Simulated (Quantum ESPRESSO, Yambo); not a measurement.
# GaN (F-43m): G0W0 on several meshes in Yambo, part 2 of 2

Wanted: mesh dependence of G0W0 for GaN (F-43m).

Quantum ESPRESSO 7.5 and Yambo 5.3.0; PBE and many-body steps on it, plane waves. Known limits of the many-body steps: not at the basis limit; exchange with frozen shells missing; no spin-orbit coupling; coarse k mesh.

So far. Step 4 (6×6×6): The gap on the mesh goes from 1.76 eV to 2.03 eV, a correction of +0.27 eV. Step 5 (Empty states on the mesh, 4×4×4 mesh, 68 bands): On this mesh the gap is 1.759 eV.

## Step 7: 4×4×4

This step: G0W0 on PBE, plane waves, norm-conserving pseudopotentials.

Contents of gw11.in:

```
HF_and_locXC
gw0
dyson
ppa
em1d
rim_cut
RandQpts= 1000000
RandGvec= 1 RL
EXXRLvcs= 72 Ry
VXCRLvcs= 288 Ry
Chimod= "HARTREE"
% BndsRnXp
 1 | 68 |
%
NGsBlkXp= 10.5 Ry
% LongDrXp
 1 | 1 | 1 |
%
% GbndRnge
 1 | 68 |
%
DysSolver= "n"
ExtendOut
PPAPntXp= 27.21138 eV
% QPkrange
 1 | 1 | 8 | 11 |
%
```

The run is started by

```bash
$ OMP_NUM_THREADS=1 mpirun -n 4 yambo -F gw11.in -J gw11 -C gw11 > gw11.log
```

Output:

```text
 Yambo, version 5.3.0

 [02] CORE Variables Setup
 =========================

  [... cell, symmetries and grids as in the set-up ...]

  [02.05] Energies & Occupations
  ==============================

  [X] === General ===
  [X] Electronic Temperature                        :  0.000000  0.000000 [eV K]
  [X] Bosonic    Temperature                        :  0.000000  0.000000 [eV K]
  [X] Finite Temperature mode                       : no
  [X] El. density                                   :  0.78645E+24 [cm-3]
  [X] Fermi Level                                   :  10.59023 [eV]

  [X] === Gaps and Widths ===
  [X] Conduction Band Min                           :  1.758709 [eV]
  [X] Valence Band Max                              :  0.000000 [eV]
  [X] Filled Bands                                  :   9
  [X] Empty Bands                                   :   10   68
  [X] Direct Gap                                    :  1.758709 [eV]
  [X] Direct Gap localized at k                     :  1
  [X] Indirect Gap                                  :  1.758709 [eV]
  [X] Indirect Gap between kpts                     :  1  1
  [X] Last valence band width                       :  3.621911 [eV]
  [X] 1st conduction band width                     :  4.728065 [eV]

 [03] Transferred momenta grid and indexing
 ==========================================

 IBZ Q-points                                      :   8
 BZ  Q-points                                      :   64

 K/Q-points units:
 rlu = crystal or reduced units; cc = cartesian coordinates; iku = interal k-units

 Q [1]          [rlu]:  0.000000  0.000000  0.000000
 Q [2]          [rlu]:  0.10757E-16  0.10757E-16  0.25000
 Q [3]          [rlu]: -0.21514E-16 -0.21514E-16 -0.50000
[...]
================================================

 [VXC] Plane waves :  12675
 [EXS] Plane waves :  1687

 QP @ state[ 1 ] K range:  1  1
 QP @ state[ 1 ] b range:   8  11

 [xc] Functional : Perdew, Burke & Ernzerhof(X)+Perdew, Burke & Ernzerhof(C)
 [xc] LIBXC used to calculate xc functional
  PP Number of Atomic Species                      :  2
  NLCC RL compoments                               :  12675
  PP Number of Atomic Species                      :  2
  NLCC RL compoments                               :  12675

 [xc] E_xc :  -11.71745 [Ha]
      E_xc :  -23.43491 [Ry]

  Local XC kind (lXC) : Perdew, Burke & Ernzerhof(X)+Perdew, Burke & Ernzerhof(C)
  Non-Local XC kind (nlXC) : Hartree-Fock

  Corrections @ K [1] :  [eV]
 <8|nlXC|8> = -21.28483 -0.21128E-16 <8|lXC|8> = -18.37138 -0.37763E-15
 <9|nlXC|9> = -21.28489 -0.11031E-17 <9|lXC|9> = -18.37138  0.000000
 <10|nlXC|10> = -9.728002 -0.53326E-17 <10|lXC|10> = -13.88326  0.000000
 <11|nlXC|11> = -7.175691  0.16465E-17 <11|lXC|11> = -12.12287  0.18882E-15

 [08] Dyson equation: Newton solver
 ==================================

  [08.01] G0W0 (W PPA)
  ====================

  [  GW  ] Bands range     :    1   68
  [GW/PPA] G damping       :  0.100000 [eV]

  QP @ state[ 1 ] K range:  1  1
  QP @ state[ 1 ] b range:   8  11

   Sc/G bands                                       :    1   68
   Sc/G damping                                     :  0.100000 ev
   Sc bands terminator                              : no
   Sx RL components                                 :  1687

   QP @ state[ 1 ] K range                          :  1  1
   QP @ state[ 1 ] b range                          :   8  11
   GF energies kind                                 : Perdew, Burke & Ernzerhof(X)+Perdew, Burke & Ernzerhof(C)
   GF WF`s kind                                     : Perdew, Burke & Ernzerhof(X)+Perdew, Burke & Ernzerhof(C)
   Xs energies kind                                 : Perdew, Burke & Ernzerhof(X)+Perdew, Burke & Ernzerhof(C)
   Xs WF`s kind                                     : Perdew, Burke & Ernzerhof(X)+Perdew, Burke & Ernzerhof(C)

 [11] Game Over & Game summary
```

This step gave:

```yaml
g0w0_gap_on_the_points_computed: 1.984 eV
starting_gap_on_the_mesh: 1.759 eV
k_of_the_valence_top: 0, 0, 0
k_of_the_conduction_bottom: 0, 0, 0
least_direct_g0w0_gap_on_the_computed_points: 1.984 eV
z_at_the_valence_top: 0.7916
z_at_the_conduction_bottom: 0.8156
```

Against G0W0 in Yambo (6×6×6 mesh, 68 bands, screening to 142.9 eV, Godby-Needs plasmon pole), the gap moves by −0.044 eV.

## Step 8: Empty states on the mesh, 8×8×8 mesh, 68 bands

This step: Quantum ESPRESSO 7.5; DFT, PBE, plane waves, norm-conserving pseudopotentials.

Contents of pw.in:

```
&control
  calculation = 'nscf'
  prefix = 'x'
  outdir = 'o'
  pseudo_dir = 'pseudo'
/
&system
  ibrav = 0
  nat = 2
  ntyp = 2
  ecutwfc = 72.0
  nbnd = 68
  force_symmorphic = .true.
/
&electrons
  conv_thr = 1e-9
  electron_maxstep = 80
  diago_full_acc = .true.
  diago_thr_init = 5e-6
/
ATOMIC_SPECIES
  Ga 69.723 Ga.upf
  N 14.007 N.upf
CELL_PARAMETERS angstrom
  0.0000000000 2.2535006075 2.2535006075
  2.2535006075 0.0000000000 2.2535006075
  2.2535006075 2.2535006075 0.0000000000
ATOMIC_POSITIONS crystal
  Ga 0.0000000000 0.0000000000 0.0000000000
  N 0.7500000000 0.7500000000 0.7500000000
K_POINTS automatic
  8 8 8 0 0 0
```

The run is started by

```bash
$ OMP_NUM_THREADS=1 mpirun -n 4 pw.x -nk 4 -in pw.in > pw.out
```

Output:

```text
[banner, memory and clock lines left out]
Program PWSCF v.7.5 starts

     Atomic positions and unit cell read from directory:
     o/x.save/

     Message from routine setup:
     using ibrav=0 with symmetry is DISCOURAGED, use correct ibrav instead

     G-vector sticks info

     bravais-lattice index     =            0
     lattice parameter (alat)  =       6.0224  a.u.
     unit-cell volume          =     154.4542 (a.u.)^3
     number of atoms/cell      =            2
     number of atomic types    =            2
     number of electrons       =        18.00
[...]
108.7060 108.7060 108.7060 115.9452

          k = 0.0884 0.0884-0.0884 (  1579 PWs)   bands (ev):

[...]
106.0320 107.0878 108.4293 114.4099

          k = 0.1768 0.1768-0.1768 (  1588 PWs)   bands (ev):

[...]
84.7459  84.7459  85.6362  88.8948  88.8948  91.3971  92.2869  92.2869
    92.2998  96.4155  97.5420  97.5420  99.2810  99.2810 101.9802 101.9802
   102.6404 105.0726 109.4219 109.4219

          k = 0.2652 0.2652-0.2652 (  1601 PWs)   bands (ev):

     [... further k-points ...]

     highest occupied, lowest unoccupied level (ev):    10.5902   12.3489

     XML data file, pseudopotentials, collected wavefunctions
```

It took 7 s on 4 MPI ranks; peak memory 0.21 GiB.

Numbers from this step:

```yaml
gap: 1.759 eV
k_of_the_valence_top: 0, 0, 0
k_of_the_conduction_bottom: 0, 0, 0
least_direct_gap: 1.759 eV
k_points_computed: 29
lowest_point_of_the_top_converged_band_above_the_valence_top: 94.5077 eV
```

On this mesh the gap is 1.759 eV.

## Step 9: Conversion and set-up

This step: Yambo 5.3.0; conversion and set-up on PBE, plane waves, norm-conserving pseudopotentials.

The run is started by

```bash
$ (cd o/x.save; p2y > p2y.log; mv SAVE ../..); yambo > setup.log
```

Output:

```text
 Yambo, version 5.3.0

 [02] CORE Variables Setup
 =========================

  [02.01] Unit cells
  ==================

  Cell kind             :  FCC
  Atoms in the cell     :  Ga  N
  number of Ga atoms    :  1
  number of N  atoms    :  1

  List of atomic masses
  Mass of Ga    :  69.72300
  Mass of N     :  14.00700

  List of atomic coordinates    : [cc]
  Ga1       :  0.000000  0.000000  0.000000  order 1
  N1       :  6.387748  6.387748  6.387748  order 2

  Alat factors          :  4.258499  4.258499  4.258499 [a.u.]
  Direct lattice volume :  154.4542 [a.u.]
[...]
Q [ 1]         [rlu]:  0.000000  0.000000  0.000000
 Q [ 2]         [rlu]:  0.53785E-17  0.53785E-17  0.12500
 Q [ 3]         [rlu]:  0.10757E-16  0.10757E-16  0.25000
[...]
Q [ 8]         [rlu]: -0.16998E-16  0.12500      0.37500
 Q [ 9]         [rlu]: -0.15630E-16  0.12500      0.50000
 Q [10]         [rlu]: -0.59137E-16  0.12500     -0.37500
     [... 17 further rows ...]
 Q [28]         [rlu]:  0.125000 -0.500000 -0.375000
 Q [29]         [rlu]:  0.250000 -0.500000 -0.250000

  [03.01] X indexes
  =================

   [03.01.01] Sigma indexes
   ========================

 [06] Game Over & Game summary
```

## Step 10: 8×8×8

This step: G0W0 on PBE, plane waves, norm-conserving pseudopotentials.

Contents of gw12.in:

```
HF_and_locXC
gw0
dyson
ppa
em1d
rim_cut
RandQpts= 1000000
RandGvec= 1 RL
EXXRLvcs= 72 Ry
VXCRLvcs= 288 Ry
Chimod= "HARTREE"
% BndsRnXp
 1 | 68 |
%
NGsBlkXp= 10.5 Ry
% LongDrXp
 1 | 1 | 1 |
%
% GbndRnge
 1 | 68 |
%
DysSolver= "n"
ExtendOut
PPAPntXp= 27.21138 eV
% QPkrange
 1 | 1 | 8 | 11 |
%
```

The run is started by

```bash
$ OMP_NUM_THREADS=1 mpirun -n 4 yambo -F gw12.in -J gw12 -C gw12 > gw12.log
```

Output:

```text
 Yambo, version 5.3.0

 [02] CORE Variables Setup
 =========================

  [... cell, symmetries and grids as in the set-up ...]

  [02.05] Energies & Occupations
  ==============================

  [X] === General ===
  [X] Electronic Temperature                        :  0.000000  0.000000 [eV K]
  [X] Bosonic    Temperature                        :  0.000000  0.000000 [eV K]
  [X] Finite Temperature mode                       : no
  [X] El. density                                   :  0.78645E+24 [cm-3]
[...]
Sx RL components                                 :  1687

   QP @ state[ 1 ] K range                          :  1  1
   QP @ state[ 1 ] b range                          :   8  11
   GF energies kind                                 : Perdew, Burke & Ernzerhof(X)+Perdew, Burke & Ernzerhof(C)
   GF WF`s kind                                     : Perdew, Burke & Ernzerhof(X)+Perdew, Burke & Ernzerhof(C)
   Xs energies kind                                 : Perdew, Burke & Ernzerhof(X)+Perdew, Burke & Ernzerhof(C)
   Xs WF`s kind                                     : Perdew, Burke & Ernzerhof(X)+Perdew, Burke & Ernzerhof(C)

 [11] Game Over & Game summary
```

Numbers from this step:

```yaml
g0w0_gap_on_the_points_computed: 2.030 eV
starting_gap_on_the_mesh: 1.759 eV
k_of_the_valence_top: 0, 0, 0
k_of_the_conduction_bottom: 0, 0, 0
least_direct_g0w0_gap_on_the_computed_points: 2.030 eV
```

Against G0W0 in Yambo (6×6×6 mesh, 68 bands, screening to 142.9 eV, Godby-Needs plasmon pole), the gap moves by +0.002 eV.

## Step 11: The runs together

```tsv
run	mesh	bands	screening cutoff (eV)	DFT gap (eV)	gap on the mesh (eV)	direct (eV)
6×6×6	6×6×6	68	142.9	1.759	2.029	2.029
4×4×4	4×4×4	68	142.9	1.759	1.984	1.984
8×8×8	8×8×8	68	142.9	1.759	2.030	2.030
```

## Step 12: Summary of results

| Quantity | Value |
| --- | --- |
| 6×6×6 | 2.029 eV |
| 4×4×4 | 1.984 eV |
| 8×8×8 | 2.030 eV |
| known limits | not at the basis limit; exchange with frozen shells missing; no spin-orbit coupling; coarse k mesh |

**Reading.** 4×4×4: −0.044 eV against 6×6×6. 8×8×8: +0.002 eV against 6×6×6. Bands and cutoff are finite, so the gap is not at the basis limit. The miss can reach some tenths of an eV and take either sign; the mesh is an error of its own. In the G0W0 runs levels were corrected at 1 k point alone, so a gap called «on the mesh» is the least over those, and an edge elsewhere would be missed. The norm-conserving file of at least one element keeps a d shell over frozen s and p shells of the same row. Exchange with those shells is missing from the self-energy, an error of 0.3 to 0.9 eV in cases checked, whose sign depends on which edge lies on those atoms. The many-body steps are scalar-relativistic: spin-orbit coupling is not in them.

[Paths, hosts, dates, memory and timing lines, banners, echoed tables and standing remarks are left out of the program output.]

[Logs are printed without paths, hosts, clocks, repeated set-up lines and the standing remarks that a program may print on its own settings, such as how far it seeks lower states.]

[Runs of the session that timed out or met a known fault of the program may be left out.]

[Hosts, paths, dates, database ids (printed as entryN), source tags and the programs' standing remarks are cut or masked in the printed files.]
